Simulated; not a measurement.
# Li2TeO3 (C2/m): V_O (site 1), q = 0, part 2 of 2

One charge state (0) of a vacancy in Li2TeO3 (C2/m), run in a cell of 48 host atoms with 1 O taken out.

Plane-wave PAW DFT, LDA; relaxation and single points of a defect supercell.

So far: Set-up; Relaxation, LDA.

## Step 3: Single point on the relaxed structure

Level of this step: plane-wave PAW DFT, LDA; single point of a neutral defect supercell on the structure relaxed with LDA.

This run also reports how far each state near the gap is spread.

Input file q0.point/input.yaml:

```yaml
crystal:
  checkpoint: "../q0.relax_smeared.run"
  host: checkpoint
basis:
  ecutwfc: 420
  xc_grid: 2
hamiltonian:
  xc: lda
kpoints:
  mp_grid: { grid: [1, 1, 1] }
scf:
  occupations: { method: fermi_dirac, width: 0.01 }
  max_iter: 80
output:
  forces: true
  eigenvalues: true
  charged_corrections:
    epsilon: [[2.36, 0.0, -0.04], [0.0, 2.1, 0.0], [-0.04, 0.0, 1.6]]
    static_epsilon: [[4.27, 0.0, -0.11], [0.0, 3.21, 0.0], [-0.11, 0.0, 1.8]]
    defect_position: [0.670154, 0.670154, 0.14599]
  eigenstates: { localisation: true }
  populations: true
  band_densities: [{ bands: [v1, v1] }, { bands: [c1, c1] }]
  write_density: true
  write_potential: true
  volumetric_format: npy
  elf: true
checkpoint:
  write: "../q0.point.run"
  compress: false
  write_wavefunctions: false
  write_every: 100000
```

The run is started by

```console
$ dft run input.yaml --threads 4 --pin off --max-ram 7536MiB --backend cpu --events-out ev --progress --plain --runs-dir out
```

Numbers of over 12 decimals in the logs are rounded to 6 here.

The program printed:

```text
[...]
crystal.checkpoint: the structure is that of <dir>, a `relax` run, at its step 7: its result, under lda at a charge of 0 e; 47 atoms read, 0 with a starting moment; no density is read with it (checkpoint.read); crystal.structure_sha256 for this input is
[...]
Crystal: 47 atoms, lattice volume = 1178.365 Å³
Basis set: ecut = 420 eV, 23013 PW (Γ), exchange–correlation on 144×144×180 points (8 copies of the dense FFT grid, shifted against one another)
Bands: 204, of which v1, the nominal top of the filled ones, is band 157 counted from 1 (156 counted from 0)
Symmetry: 1 space group operations
[...]
k-points: 1
[...]
SCF iter   1: F=—  HF=-70633.608097 eV  |F-HF|=—  |Δ(HF+E_count)|=         —  Δρ=1.07e-2  dr2=1.33e0  ethr=1.77e-3  ⟨swp⟩=7.0  Hψ=884  notcnv=0  defer=21
[...]
SCF iter  10: F=-70633.170437 eV  HF=-70633.170437 eV  |F-HF|=5.09e-9  |Δ(HF+E_count)|=   1.47e-8  Δρ=1.36e-6  dr2=1.88e-8  ethr=3.18e-11  ⟨swp⟩=20.0  Hψ=1805  notcnv=0
SCF 1 converged in 10 iterations: F = -70633.170437 eV  dr2 = 1.88e-8
[...]
SCF converged after 10 iterations
Free energy (F): -70633.170437 eV
[...]
Internal energy: -70633.170437 eV  (E = F + TS)
E sigma→0 (E₀):  -70633.170437 eV
Fermi energy:    2.158136 eV
[...]
--- Forces (eV/Å), atoms counted from 1 ---
  atom   1  Li    -0.00025548    -0.00057760     0.00026133
  atom   2  Li     0.00049562     0.00169487     0.00051896
  [... 2 atoms left out ...]
  atom   5  Te    -0.00007784    -0.00022790     0.00554488
  [... 3 atoms left out ...]
  atom   9  O     -0.00095034     0.00181835    -0.00257740
  [... 1 atom left out ...]
  atom  11  O     -0.00063985    -0.00029160    -0.00230420
  [... 25 atoms left out ...]
  atom  37  Li     0.00079444     0.00001108    -0.00084974
  atom  38  Li    -0.00046947    -0.00054716    -0.00060612
  [... 2 atoms left out ...]
  atom  41  Te    -0.00292581    -0.00031989     0.00589650
  [... 2 atoms left out ...]
  atom  44  O     -0.00110267    -0.00338358    -0.00099772
  atom  45  O      0.00097073    -0.00162364     0.00008342
  atom  46  O     -0.00020710     0.00280283    -0.00164972
  atom  47  O      0.00046109     0.00159274     0.00128532
  max |Σ_I F_I| component: 1.74e-5 eV/Å
--- Band table (eV) ---
[...]
--- Löwdin populations: 47 sites ---
  site symbol       q [e]
     0     Li      2.2802
     1     Li      2.2802
  [... 2 atoms left out ...]
     4     Te     14.1750
  [... 3 atoms left out ...]
     8      O      6.9855
  [... 1 atom left out ...]
    10      O      6.9853
  [... 25 atoms left out ...]
    36     Li      2.2956
    37     Li      2.2955
  [... 2 atoms left out ...]
    40     Te     15.0880
  [... 2 atoms left out ...]
    43      O      6.9901
    44      O      6.9852
    45      O      6.9902
    46      O      6.9852
  spilling = 0.009216 (of n_electrons = 314.000000)
--- Band densities, each state counted as filled ---
  window                                       electrons  max residual (eV)  cut levels
  bands: [v1, v1]                               2.000000             1.4e-9           0
  bands: [c1, c1]                               2.000000             2.3e-4           0
```

Elapsed: 6.4 s, on 4 threads of Intel Xeon Platinum 8375C at 2.90GHz (Ice Lake), shared host; peak memory 1.1 GiB.

States next to the filling edge at the first k-point, on the run's own zero (eigenstates.tsv). The participation number counts the atoms that a state is spread over, of 47; bands count from 0.

```
spin  band  energy (eV)  occupation  participation  largest share on  share
both   151       -1.041        2.00           15.0               O43   0.18
both   152       -1.029        2.00           22.8               O19   0.07
both   153       -1.020        2.00           16.5               O24   0.11
both   154       -0.836        2.00           22.2                O7   0.10
both   155       -0.597        2.00           27.4                O7   0.07
both   156        1.108        2.00            3.6              Te41   0.47
both   157        3.208        0.00            8.9              Te41   0.30
both   158        3.635        0.00           11.9              Te42   0.21
both   159        3.706        0.00           10.1              Te41   0.26
both   160        3.775        0.00           10.0              Te42   0.22
both   161        3.782        0.00           17.8              Te30   0.11
```

Under LDA at the zone centre alone, the highest filled state is spread over 4 of 47 atoms, and the lowest empty one, 2.10 eV above it, is spread over 9 of 47 atoms.

Löwdin populations of the atoms near the centre, and their excess over far atoms of the same element, which can also hold differences between inequivalent host sites (the log counts sites from 0):

| atom | distance from the centre (Å) | electrons | excess |
| --- | --- | --- | --- |
| Te41 | 1.62 | 15.088 | 0.964 |
| Li37 | 1.96 | 2.296 | 0.009 |
| Li38 | 1.96 | 2.295 | 0.009 |
| O46 | 2.70 | 6.990 | 0.015 |
| O44 | 2.70 | 6.990 | 0.015 |
| O9 | 2.80 | 6.986 | 0.010 |
| O11 | 2.80 | 6.985 | 0.010 |
| Te5 | 2.80 | 14.175 | 0.051 |

Smooth density of the highest filled band in the ca plane at fractional y = 0.670, through the centre, with atoms of Li and Te and O within 0.45 Å of it.

Values in units of 1e-2 Å⁻³, 13 rows by 16 columns, each cell a mean:
```
0.3 0.2 0.0 0.0 0.0 0.0 0.0 0.0 0.0 0.0 0.0 0.0 0.0 0.0 0.0 0.1
1.0 0.6 0.1 0.1 0.0 0.0 0.0 0.0 0.0 0.0 0.0 0.0 0.0 0.0 0.0 0.2
0.2 1.0 2.9 1.2 0.1 0.0 0.0 0.0 0.0 0.0 0.0 0.0 0.0 0.0 0.0 0.1
0.7 5.3 9.8 3.9 0.4 0.0 0.0 0.0 0.0 0.0 0.0 0.0 0.0 0.0 0.0 0.0
0.8 4.5 7.0 3.1 0.5 0.0 0.0 0.0 0.0 0.0 0.0 0.0 0.0 0.0 0.0 0.0
0.2 1.3 2.0 1.0 0.2 0.0 0.0 0.0 0.0 0.0 0.0 0.0 0.0 0.0 0.0 0.0
0.1 0.1 0.2 0.2 0.0 0.0 0.0 0.0 0.0 0.0 0.0 0.0 0.0 0.0 0.0 0.0
0.0 0.0 0.0 0.0 0.0 0.0 0.0 0.0 0.0 0.0 0.0 0.0 0.0 0.0 0.0 0.0
0.0 0.0 0.0 0.0 0.0 0.0 0.0 0.0 0.0 0.0 0.0 0.0 0.0 0.0 0.0 0.0
0.0 0.0 0.0 0.0 0.0 0.0 0.0 0.0 0.0 0.0 0.0 0.0 0.0 0.0 0.0 0.0
0.0 0.0 0.1 0.0 0.0 0.0 0.0 0.0 0.0 0.0 0.0 0.0 0.0 0.0 0.0 0.0
0.0 0.0 0.1 0.0 0.0 0.0 0.0 0.0 0.0 0.0 0.0 0.0 0.0 0.0 0.0 0.0
0.0 0.0 0.0 0.0 0.0 0.0 0.0 0.0 0.0 0.0 0.0 0.0 0.0 0.0 0.1 0.0
```
Columns run along c (13.2 Å), rows up along a (10.6 Å). Atoms in or near the plane, at fractional coordinates: Li at (0.07, 0.03), Te at (0.83, 0.13), O at (0.14, 0.17), O at (0.92, 0.02), Li at (0.06, 0.54), Te at (0.83, 0.63), O at (0.92, 0.53).

Smooth density of the lowest empty band in the ca plane at fractional y = 0.670, through the centre, with atoms of Li and Te and O within 0.45 Å of it.

Ten steps, logarithmic in the rise over the least value, from '0' (0.00 × 1e-2 Å⁻³) to '9' (4.70 × 1e-2 Å⁻³), each cell a mean:
```
3210013455543321100000001122322024213
3210035666554321100000001112221000023
3200257777654321100000001111211000023
2112578998765321100000001112221000012
2235799998764321000000000112222100001
1246799987653211000000000112333210001
0134677765432100000000000012333210000
0001223221100000000000000000112100000
0012344443211000000000000012233310000
1124556655432110000000000123554311100
1123566665443210000000001234554236311
1132355665543211000000001223443146432
1010234555443211000000001122322012011
1000124455443211000000001122221000011
1000023444433211000000001122221100001
1000013444432211000000001122322100000
0000002333322110000000001123343210000
0001221122211000000000001123455420000
0002575100000000000000000123454431000
0001586100000000000000000001223210000
0002687200000000000000000001233320000
0002454101111100000000000123455421100
1012210123322110000000001124555425400
2111001344433211000000001123443147512
```
Columns run along c (13.2 Å), rows up along a (10.6 Å). Atoms in or near the plane, at fractional coordinates: Li at (0.07, 0.03), Te at (0.83, 0.13), O at (0.14, 0.17), O at (0.92, 0.02), Li at (0.06, 0.54), Te at (0.83, 0.63), O at (0.92, 0.53).

Electrostatic potential energy in the ca plane at fractional y = 0.670, through the centre, with atoms of Li and Te and O within 0.45 Å of it. With pseudopotentials it is smooth inside the atoms' cores, unlike the true potential.

Ten even steps from '0' (-23 eV) to '9' (6 eV), each cell a mean:
```
8534899999999999999999999999999972258
9989999999999999999999999999999999999
9999999999999999999999999999999999999
9999999999999999999999999999999999999
9998888999999999999999999999998899999
9988888899999999999999999999875568999
9999888999999999999999999998522214899
9999999999999999999999999997239951689
9999999999999999999999999997249951699
9877899999999999999999999998523412579
8423789999999999999999999998764420018
7101689999999999999999999999988820007
8545899999999999999999999999999983258
9889999999999999999999999999999999999
9999999999999999999999999999999999999
9999999999999999999999999999999999999
9999999999999999999999999999998899999
9999989999999999999999999999875568999
9998412799999999999999999998622314799
9997000499999999999999999997339961689
9997101799999999999999999997339961699
9877768999999999999999999998523312589
8311699999999999999999999999865420018
7100589999999999999999999999988820007
```
Columns run along c (13.2 Å; values clipped at the 3rd and 97th percentile), rows up along a (10.6 Å). Atoms in or near the plane, at fractional coordinates: Li at (0.07, 0.03), Te at (0.83, 0.13), O at (0.14, 0.17), O at (0.92, 0.02), Li at (0.06, 0.54), Te at (0.83, 0.63), O at (0.92, 0.53).

## Step 4: Outcome

| Item | Value |
| --- | --- |
| charge | 0 |
| total moment | none, the run has no spin polarisation |
| energy gained in the first finished relaxation of this state as set up | 0.76 eV, from the randomly displaced start |
| largest displacement from the ideal sites | 0.25 Å |
| atoms nearest to the centre | Te 1.62, Li 1.96, Li 1.96, O 2.70, O 2.70, O 2.80, O 2.80, Te 2.80 Å |
| highest filled state at the first k-point | spread over 4 of 47 atoms |
| lowest empty state at the first k-point | 2.10 eV above it, spread over 9 of 47 atoms |

**Reading.** At charge 0 the cell relaxes by 0.76 eV from its start (a figure that depends in part on that start) in its first finished relaxation; after the last one (LDA) atoms stand up to 0.25 Å from the ideal sites; at the first k-point the highest filled state is spread over 4 of 47 atoms and the lowest empty one lies 2.10 eV above it. The energy fell by 0.757 eV from the randomly displaced start; against the sites as typed, Te41 ends farthest off, by 0.25 Å, once the mean shift is taken out. Keep in mind: sampling at the zone centre alone can move energies of charged and open-shell states by tenths of an eV or more in cells of this size; LDA makes the gap too small and tends to spread out bound carriers; spin–orbit coupling, which can matter with heavy atoms, is left out.

[Logs are printed without paths, hosts, clocks, repeated set-up lines and the standing remarks that a program may print on its own settings, such as how far it seeks lower states.]

[Hosts, paths, dates, database ids (printed as entryN), source tags and the programs' standing remarks are cut or masked in the printed files.]

[A defect's name tells the site on which it was built; relaxed atoms can leave that site.]

[For some hosts the program warned that the k-mesh of the response run may be too coarse for force constants and the static dielectric constant; such warnings are not shown here.]
